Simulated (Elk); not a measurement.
# CdTe: what the settings do to the optical spectrum

Settings are changed, step by step, from a base run on CdTe. The cell comes from an older database entry, whose edges can differ from later determinations, mostly by under a per cent.

Main program and level: Elk 11.2.3 (patched build); DFT, LDA, all-electron APW+lo, Dirac cores, scalar-relativistic bands, independent-particle optical response without local fields.

This is a report of a sequence of runs, with most program output left out.

The database entry behind the starting cell differs from later determinations by our own check (an axis about 1.1 % short against later determinations), so it need not match the best structure at ambient conditions.

### Step 1. Starting point

The structure is cubic, space group F-43m (No. 216). The conventional cell has a = 6.410 Å, b = 6.410 Å, c = 6.410 Å, α = 90.00°, β = 90.00°, γ = 90.00°. Nearest to Te lie 4 Cd at 2.78 Å. Nearest to Cd lie 4 Te at 2.78 Å. Farther neighbours and most contacts between anions are not listed.

### Step 2. Ground state

The self-consistent density comes first; it also tells whether there is a gap, which decides the occupations and the need for a Drude term.

This step: DFT, LDA, all-electron APW+lo, Dirac cores, scalar-relativistic bands, ground state (Elk 11.2.3 (patched build)).

elk.in

```
tasks
  0
  120

xctype
  3

nempty
  12

lorbcnd
  .true.

rgkmax
  7.0

swidth
  0.0018375

maxscl
  100

epsengy
  1e-05

sppath
  './'

avec
  0.000000000000 6.056572229426 6.056572229426
  6.056572229426 0.000000000000 6.056572229426
  6.056572229426 6.056572229426 0.000000000000

atoms
  2
  'Te.in'
  1
  0.750000000000 0.750000000000 0.750000000000   0.000 0.000 0.000
  'Cd.in'
  1
  0.000000000000 0.000000000000 0.000000000000   0.000 0.000 0.000

ngridk
  9 9 9
```

Command:

```console
> OMP_NUM_THREADS=4 elk
```

It took 13 s on 4 threads of Arm Neoverse V1, shared host; peak memory 0.09 GiB.

This step gave:

| Quantity | Value |
| --- | --- |
| total energy | -12382 Ha |
| Fermi energy | 3.410 eV |
| DOS at the Fermi level | 5.85e-4 states/eV/cell |
| gap on the k-mesh | 0.6019 eV |
| direct gap on the mesh | 0.6019 eV |

There is a gap, 0.60 eV on this mesh (points off the mesh can give less), so no carriers' term is needed.

### Step 3. Independent particles

The spectrum is a sum over vertical transitions between filled and empty bands at the fixed density, so many empty bands are needed.

This step: DFT, LDA, all-electron APW+lo, Dirac cores, scalar-relativistic bands, independent-particle optical response without local fields (Elk 11.2.3 (patched build)).

Edit elk.in of step 2 so:

```diff
@@ -1,4 +1,6 @@
 tasks
-  0
-  120
+  121
+
+optcomp
+  1 1
 
@@ -17,9 +19,7 @@
 swidth
-  0.0018375
+  0.0055124
 
-maxscl
-  100
-
-epsengy
-  1e-05
+wplot
+  400 100 0
+  0.0 0.58799
```

Command:

```console
> OMP_NUM_THREADS=4 elk
```

It took 1.3 s on 4 threads; peak memory 0.04 GiB; 5.3 s of CPU time.

Numbers from this step:

```
electronic dielectric constant ε∞, mean over x, y and z (by symmetry where fewer were run) : 12.28
```

The Im ε, E ∥ x has structure finer than the step of the table below, so its rows give means over 0.5 eV, whole bins alone (the curve runs from 0 to 16.0 eV). Peaks (eV: height): 0.60: 6.22, 1.56: 4.71, 3.28: 9.11, 4.24: 16.2, 5.00: 11.4.

Sum at mesh points, not converged in k; values under the direct gap are tails of Lorentzian lines. Im ε, E ∥ x against photon energy; means over each step:

photon energy (eV), Im ε, E ∥ x and a bar:
```
      0.5        3.6 ########
      1.0        1.5 ###
      1.5        3.1 #######
      2.0        4.1 #########
      2.5        6.9 ################
      3.0        7.9 ###################
      3.5        7.5 ##################
      4.0       10.7 ##########################
      4.5       12.4 ##############################
      5.0       10.6 ##########################
      5.5        8.0 ###################
      6.0        7.0 ################
      6.5        5.5 #############
      7.0        3.8 #########
      7.5        3.0 ######
      8.0        2.1 ####
      8.5        1.6 ###
      9.0        1.5 ###
      9.5        1.2 ##
     10.0        1.1 ##
     10.5        1.0 #
     11.0        1.0 #
     11.5        0.9 #
     12.0        0.6 
     12.5        0.7 #
     13.0        0.8 #
     13.5        0.7 #
     14.0        0.6 
     14.5        0.6 
     15.0        0.5 
     15.5        0.4
```

### Step 4. RPA with local fields

The induced potential is part of this response.

This step: DFT, LDA, all-electron APW+lo, Dirac cores, scalar-relativistic bands, RPA, optical limit (Elk 11.2.3 (patched build)).

Edit elk.in of step 3 so:

```diff
@@ -1,3 +1,9 @@
 tasks
-  121
+  320
+
+fxctype
+  1
+
+gmaxrf
+  2.0
```

Command:

```console
> OMP_NUM_THREADS=4 elk
```

Wall time 4.7 min (4 threads); peak memory 0.14 GiB; 17 min of CPU time.

Numbers from this step:

| Quantity | Value |
| --- | --- |
| electronic dielectric constant ε∞, mean over x, y and z (by symmetry where fewer were run) | 11.29 |

The runs together. Table of Im ε by photon energy; read off at these points:

| photon energy (eV) | base run | RPA with local fields |
| --- | --- | --- |
| 0.00 | 0 | - |
| 0.50 | 4.24 | 4.23 |
| 0.60 | 6.22 | 6.22 |
| 1.00 | 1.19 | 1.16 |
| 1.50 | 3.92 | 3.75 |
| 2.00 | 3.23 | 2.95 |
| 2.44 | 7.62 | 7.06 |
| 2.50 | 7.38 | 6.86 |
| 3.00 | 8.28 | 7.34 |
| 3.28 | 9.11 | 8.09 |
| 3.50 | 6.74 | 5.95 |
| 4.00 | 10.3 | 7.64 |
| 4.24 | 16.2 | 12.7 |
| 4.28 | 15.9 | 12.8 |
| 4.50 | 12.3 | 10.5 |
| 5.00 | 11.4 | 9.06 |
| 5.50 | 7.50 | 6.63 |
| 6.00 | 7.23 | 5.66 |
| 6.50 | 5.39 | 4.64 |
| 7.00 | 3.67 | 3.50 |
| 7.50 | 2.97 | 3.24 |
| 8.00 | 2.15 | 2.33 |
| 8.50 | 1.66 | 1.69 |
| 9.00 | 1.51 | 1.45 |
| 9.50 | 1.19 | 1.19 |
| 10.00 | 1.19 | 1.24 |
| 10.50 | 1.02 | 0.927 |
| 11.00 | 0.983 | 0.944 |
| 11.50 | 0.910 | 1.02 |
| 12.00 | 0.593 | 0.665 |
| 12.50 | 0.719 | 0.686 |
| 13.00 | 0.822 | 0.797 |
| 13.50 | 0.733 | 0.684 |
| 14.00 | 0.638 | 0.574 |
| 14.50 | 0.555 | 0.582 |
| 15.00 | 0.457 | 0.486 |
| 15.50 | 0.432 | 0.414 |

ε∞ goes from 12.3 to 11.3, at 21 times the base run's time with the bands' step included (this step alone took 4.7 min, against 1.3 s).

### Step 5. Bootstrap kernel

A long-range kernel whose strength is iterated with ε.

This step: DFT, LDA, all-electron APW+lo, Dirac cores, scalar-relativistic bands, linear-response TDDFT with the bootstrap kernel, optical limit (Elk 11.2.3 (patched build)).

Edit elk.in of step 4 so:

```diff
@@ -4,3 +4,3 @@
 fxctype
-  1
+  210
```

Command:

```console
> OMP_NUM_THREADS=4 elk
```

The job ended after 4.5 min (4 threads; peak memory 0.15 GiB).

Numbers from this step:

| Item | Value |
| --- | --- |
| electronic dielectric constant ε∞, mean over x, y and z (by symmetry where fewer were run) | 12.06 |

The Im ε has structure finer than the step of the table below, so its rows give means over 0.5 eV, whole bins alone (the curve runs from 0.0400 to 16.0 eV). Peaks (eV: height): RPA with local fields 0.60: 6.22, 1.56: 4.54, 2.44: 7.06, 3.28: 8.09, 4.28: 12.8, 5.04: 9.28; bootstrap kernel 0.60: 7.00, 1.56: 5.11, 2.24: 7.84, 3.28: 8.60, 4.24: 13.4, 5.04: 9.25.

The runs together. Table of Im ε by photon energy; means over each step:

| photon energy (eV) | RPA with local fields | bootstrap kernel |
| --- | --- | --- |
| 0.5 | 3.60 | 4.08 |
| 1.0 | 1.50 | 1.64 |
| 1.5 | 3.01 | 3.38 |
| 2.0 | 3.76 | 4.29 |
| 2.5 | 6.34 | 6.96 |
| 3.0 | 7.03 | 7.63 |
| 3.5 | 6.61 | 6.97 |
| 4.0 | 8.17 | 8.88 |
| 4.5 | 10.3 | 10.3 |
| 5.0 | 8.60 | 8.56 |
| 5.5 | 6.79 | 6.55 |
| 6.0 | 5.54 | 5.41 |
| 6.5 | 4.95 | 4.79 |
| 7.0 | 3.66 | 3.53 |
| 7.5 | 3.12 | 3.02 |
| 8.0 | 2.23 | 2.16 |
| 8.5 | 1.66 | 1.62 |
| 9.0 | 1.45 | 1.42 |
| 9.5 | 1.26 | 1.24 |
| 10.0 | 1.13 | 1.11 |
| 10.5 | 0.900 | 0.893 |
| 11.0 | 0.936 | 0.932 |
| 11.5 | 1.00 | 0.991 |
| 12.0 | 0.682 | 0.672 |
| 12.5 | 0.671 | 0.667 |
| 13.0 | 0.763 | 0.759 |
| 13.5 | 0.682 | 0.678 |
| 14.0 | 0.575 | 0.573 |
| 14.5 | 0.571 | 0.570 |
| 15.0 | 0.500 | 0.496 |
| 15.5 | 0.438 | 0.436 |

Against “RPA with local fields”: ε∞ goes from 11.3 to 12.1, at about the same cost with the bands' step included (this step alone took 4.5 min, against 4.7 min).

### Step 6. Ground state with PBE

The potential changes, so the ground state is converged anew from the last density.

This step: DFT, PBE, all-electron APW+lo, Dirac cores, scalar-relativistic bands, ground state (Elk 11.2.3 (patched build)).

Edit elk.in of step 5 so:

```diff
@@ -1,15 +1,7 @@
 tasks
-  320
-
-fxctype
-  210
-
-gmaxrf
-  2.0
-
-optcomp
-  1 1
+  1
+  120
 
 xctype
-  3
+  20
 
@@ -25,7 +17,9 @@
 swidth
-  0.0055124
+  0.0018375
 
-wplot
-  400 100 0
-  0.0 0.58799
+maxscl
+  100
+
+epsengy
+  1e-05
```

Command:

```console
> OMP_NUM_THREADS=4 elk
```

It took 18 s on 4 threads; peak memory 0.1 GiB; 62 s of CPU time.

Read-outs, printed or worked out from the files:

- total energy: -12393 Ha
- Fermi energy: 3.833 eV
- DOS at the Fermi level: 4.98e-5 states/eV/cell
- gap on the k-mesh: 0.8494 eV
- direct gap on the mesh: 0.8494 eV

With PBE the gap on the mesh is 0.85 eV, against 0.60 eV in the first ground state.

### Step 7. Functional PBE

The cell stays as it is, so only the potential changes with the functional.

This step: DFT, PBE, all-electron APW+lo, Dirac cores, scalar-relativistic bands, independent-particle optical response without local fields (Elk 11.2.3 (patched build)).

Edit elk.in of step 6 so:

```diff
@@ -1,4 +1,6 @@
 tasks
-  1
-  120
+  121
+
+optcomp
+  1 1
 
@@ -17,9 +19,7 @@
 swidth
-  0.0018375
+  0.0055124
 
-maxscl
-  100
-
-epsengy
-  1e-05
+wplot
+  400 100 0
+  0.0 0.58799
```

Command:

```console
> OMP_NUM_THREADS=4 elk
```

It took 1.4 s on 4 threads; peak memory 0.04 GiB; 6.2 s of CPU time.

Numbers from this step:

```
electronic dielectric constant ε∞, mean over x, y and z (by symmetry where fewer were run) : 9.742
```

The Im ε has structure finer than the step of the table below, so its rows give means over 0.5 eV, whole bins alone (the curve runs from 0 to 16.0 eV). Peaks (eV: height): base run 0.60: 6.22, 1.56: 4.71, 3.28: 9.11, 4.24: 16.2, 5.00: 11.4; functional PBE 0.84: 3.29, 1.76: 4.08, 3.44: 8.81, 4.36: 15.6, 5.12: 11.3.

The runs together. Table of Im ε by photon energy; means over each step:

| photon energy (eV) | base run | functional PBE |
| --- | --- | --- |
| 0.5 | 3.60 | 0.769 |
| 1.0 | 1.53 | 1.97 |
| 1.5 | 3.13 | 1.88 |
| 2.0 | 4.08 | 2.93 |
| 2.5 | 6.88 | 6.35 |
| 3.0 | 7.91 | 6.92 |
| 3.5 | 7.48 | 7.76 |
| 4.0 | 10.7 | 8.49 |
| 4.5 | 12.4 | 13.5 |
| 5.0 | 10.6 | 10.3 |
| 5.5 | 8.03 | 8.78 |
| 6.0 | 6.99 | 7.11 |
| 6.5 | 5.54 | 5.80 |
| 7.0 | 3.84 | 4.00 |
| 7.5 | 3.02 | 3.25 |
| 8.0 | 2.12 | 2.24 |
| 8.5 | 1.64 | 1.70 |
| 9.0 | 1.54 | 1.56 |
| 9.5 | 1.24 | 1.32 |
| 10.0 | 1.11 | 1.15 |
| 10.5 | 0.966 | 0.933 |
| 11.0 | 0.990 | 0.983 |
| 11.5 | 0.892 | 0.950 |
| 12.0 | 0.611 | 0.638 |
| 12.5 | 0.721 | 0.715 |
| 13.0 | 0.803 | 0.783 |
| 13.5 | 0.714 | 0.713 |
| 14.0 | 0.628 | 0.630 |
| 14.5 | 0.552 | 0.556 |
| 15.0 | 0.466 | 0.472 |
| 15.5 | 0.435 | 0.433 |

ε∞ goes from 12.3 to 9.74, at 1.3 times the base run's time with the bands' step included (this step alone took 1.4 s, against 1.3 s).

### Step 8. Ground state with TB-mBJ

This step: DFT, mBJ, all-electron APW+lo, Dirac cores, scalar-relativistic bands, ground state (Elk 11.2.3 (patched build)).

Edit elk.in of step 7 so:

```diff
@@ -1,9 +1,10 @@
 tasks
-  121
-
-optcomp
-  1 1
+  1
+  120
 
 xctype
-  20
+  100 208 12
+
+metagga
+  .true.
 
@@ -19,7 +20,9 @@
 swidth
-  0.0055124
+  0.0018375
 
-wplot
-  400 100 0
-  0.0 0.58799
+maxscl
+  100
+
+epsengy
+  1e-05
```

Command:

```console
> OMP_NUM_THREADS=4 elk
```

It took 81 s on 4 threads; peak memory 0.22 GiB.

This step gave:

```
Fermi energy           : 4.613 eV
DOS at the Fermi level : 2.05e-9 states/eV/cell
gap on the k-mesh      : 2.025 eV
direct gap on the mesh : 2.025 eV
```

With TB-mBJ the gap on the mesh is 2.03 eV, against 0.60 eV in the first ground state.

### Step 9. Functional TB-mBJ

The TB-mBJ potential is a meta-GGA potential fitted to gaps; it has no energy functional, so it serves for bands and spectra only.

This step: DFT, mBJ, all-electron APW+lo, Dirac cores, scalar-relativistic bands, independent-particle optical response without local fields (Elk 11.2.3 (patched build)).

Edit elk.in of step 8 so:

```diff
@@ -1,4 +1,6 @@
 tasks
-  1
-  120
+  121
+
+optcomp
+  1 1
 
@@ -20,9 +22,7 @@
 swidth
-  0.0018375
+  0.0055124
 
-maxscl
-  100
-
-epsengy
-  1e-05
+wplot
+  400 100 0
+  0.0 0.58799
```

Command:

```console
> OMP_NUM_THREADS=4 elk
```

The job ended after 1.6 s (4 threads; peak memory 0.07 GiB).

Numbers from this step:

| Property | Result |
| --- | --- |
| electronic dielectric constant ε∞, mean over x, y and z (by symmetry where fewer were run) | 6.381 |
| main peak of Im epsilon, first axis | 4.945 eV |

TB-mBJ gaps from this build of Elk lie 0.1 to 0.25 eV off published all-electron values in test cases.

The Im ε has structure finer than the step of the table below, so its rows give means over 0.5 eV, whole bins alone (the curve runs from 0 to 16.0 eV). Peaks (eV: height): base run 0.60: 6.22, 1.56: 4.71, 3.28: 9.11, 4.24: 16.2, 5.00: 11.4; functional TB-mBJ 4.96: 13.9, 5.60: 11.7.

The runs together. Table of Im ε by photon energy; means over each step:

| photon energy (eV) | base run | functional TB-mBJ |
| --- | --- | --- |
| 0.5 | 3.60 | 0.0394 |
| 1.0 | 1.53 | 0.0905 |
| 1.5 | 3.13 | 0.196 |
| 2.0 | 4.08 | 0.629 |
| 2.5 | 6.88 | 1.29 |
| 3.0 | 7.91 | 2.42 |
| 3.5 | 7.48 | 4.86 |
| 4.0 | 10.7 | 6.97 |
| 4.5 | 12.4 | 6.99 |
| 5.0 | 10.6 | 11.9 |
| 5.5 | 8.03 | 10.0 |
| 6.0 | 6.99 | 7.78 |
| 6.5 | 5.54 | 7.07 |
| 7.0 | 3.84 | 6.09 |
| 7.5 | 3.02 | 3.87 |
| 8.0 | 2.12 | 3.20 |
| 8.5 | 1.64 | 2.42 |
| 9.0 | 1.54 | 1.75 |
| 9.5 | 1.24 | 1.68 |
| 10.0 | 1.11 | 1.37 |
| 10.5 | 0.966 | 0.965 |
| 11.0 | 0.990 | 0.889 |
| 11.5 | 0.892 | 0.954 |
| 12.0 | 0.611 | 0.864 |
| 12.5 | 0.721 | 0.739 |
| 13.0 | 0.803 | 0.604 |
| 13.5 | 0.714 | 0.629 |
| 14.0 | 0.628 | 0.616 |
| 14.5 | 0.552 | 0.719 |
| 15.0 | 0.466 | 0.532 |
| 15.5 | 0.435 | 0.419 |

ε∞ goes from 12.3 to 6.38, at 5.8 times the base run's time with the bands' step included (this step alone took 1.6 s, against 1.3 s).

### Step 10. RPA with local fields, TB-mBJ

This step: DFT, mBJ, all-electron APW+lo, Dirac cores, scalar-relativistic bands, RPA, optical limit (Elk 11.2.3 (patched build)).

Edit elk.in of step 9 so:

```diff
@@ -1,3 +1,9 @@
 tasks
-  121
+  320
+
+fxctype
+  1
+
+gmaxrf
+  2.0
```

Command:

```console
> OMP_NUM_THREADS=4 elk
```

Run time: 7.6 min. Hardware: 4 threads; peak memory 0.15 GiB; 29 min of CPU time.

Numbers from this step:

| Property | Result |
| --- | --- |
| electronic dielectric constant ε∞, mean over x, y and z (by symmetry where fewer were run) | 5.564 |
| main peak of Im epsilon, first axis | 4.989 eV |

TB-mBJ gaps from this build of Elk lie 0.1 to 0.25 eV off published all-electron values in test cases.

The runs together. Im ε against photon energy; read off at these points:

| photon energy (eV) | functional TB-mBJ | RPA with local fields, TB-mBJ |
| --- | --- | --- |
| 0.00 | 0 | - |
| 0.50 | 0.0389 | 0.0335 |
| 1.00 | 0.0889 | 0.0771 |
| 1.50 | 0.184 | 0.164 |
| 2.00 | 0.809 | 0.780 |
| 2.50 | 1.10 | 1.01 |
| 3.00 | 1.94 | 1.73 |
| 3.50 | 4.87 | 4.34 |
| 4.00 | 7.20 | 6.13 |
| 4.12 | 7.58 | 6.47 |
| 4.50 | 6.68 | 5.41 |
| 5.00 | 13.6 | 10.7 |
| 5.50 | 10.2 | 7.19 |
| 5.60 | 11.7 | 8.70 |
| 5.68 | 11.1 | 9.08 |
| 6.00 | 7.45 | 5.72 |
| 6.50 | 7.12 | 4.94 |
| 7.00 | 6.08 | 4.87 |
| 7.50 | 3.56 | 3.26 |
| 8.00 | 3.24 | 3.52 |
| 8.50 | 2.52 | 2.42 |
| 9.00 | 1.59 | 1.71 |
| 9.50 | 1.61 | 1.52 |
| 10.00 | 1.39 | 1.60 |
| 10.50 | 0.949 | 1.14 |
| 11.00 | 0.896 | 0.915 |
| 11.50 | 0.985 | 0.999 |
| 12.00 | 0.878 | 0.932 |
| 12.50 | 0.713 | 0.824 |
| 13.00 | 0.556 | 0.773 |
| 13.50 | 0.648 | 0.774 |
| 14.00 | 0.616 | 0.606 |
| 14.50 | 0.769 | 0.725 |
| 15.00 | 0.544 | 0.705 |
| 15.50 | 0.416 | 0.484 |

Against “functional TB-mBJ”: ε∞ goes from 6.38 to 5.56 and the main peak goes from 4.95 to 4.99 eV, at 6.5 times that run's time with the bands' step included (this step alone took 7.6 min, against 1.6 s).

### Step 11. Bootstrap kernel, TB-mBJ

The bootstrap kernel takes its long-range strength from the dielectric function itself, with no typed parameter.

This step: DFT, mBJ, all-electron APW+lo, Dirac cores, scalar-relativistic bands, linear-response TDDFT with the bootstrap kernel, optical limit (Elk 11.2.3 (patched build)).

Edit elk.in of step 10 so:

```diff
@@ -4,3 +4,3 @@
 fxctype
-  1
+  210
```

Command:

```console
> OMP_NUM_THREADS=4 elk
```

Elapsed: 7.6 min, on 4 threads; peak memory 0.15 GiB.

Numbers from this step:

| Property | Result |
| --- | --- |
| electronic dielectric constant ε∞, mean over x, y and z (by symmetry where fewer were run) | 6.180 |
| main peak of Im epsilon, first axis | 4.908 eV |

TB-mBJ gaps from this build of Elk lie 0.1 to 0.25 eV off published all-electron values in test cases.

(Continued in part 2 of 2.)

[Machine, clock and banner lines and Python warnings are left out of the logs.]

[Logs are printed without paths, hosts, clocks, repeated set-up lines and the standing remarks that a program may print on its own settings, such as how far it seeks lower states.]

[Hosts, paths, dates, database ids (printed as entryN), source tags and the programs' standing remarks are cut or masked in the printed files.]
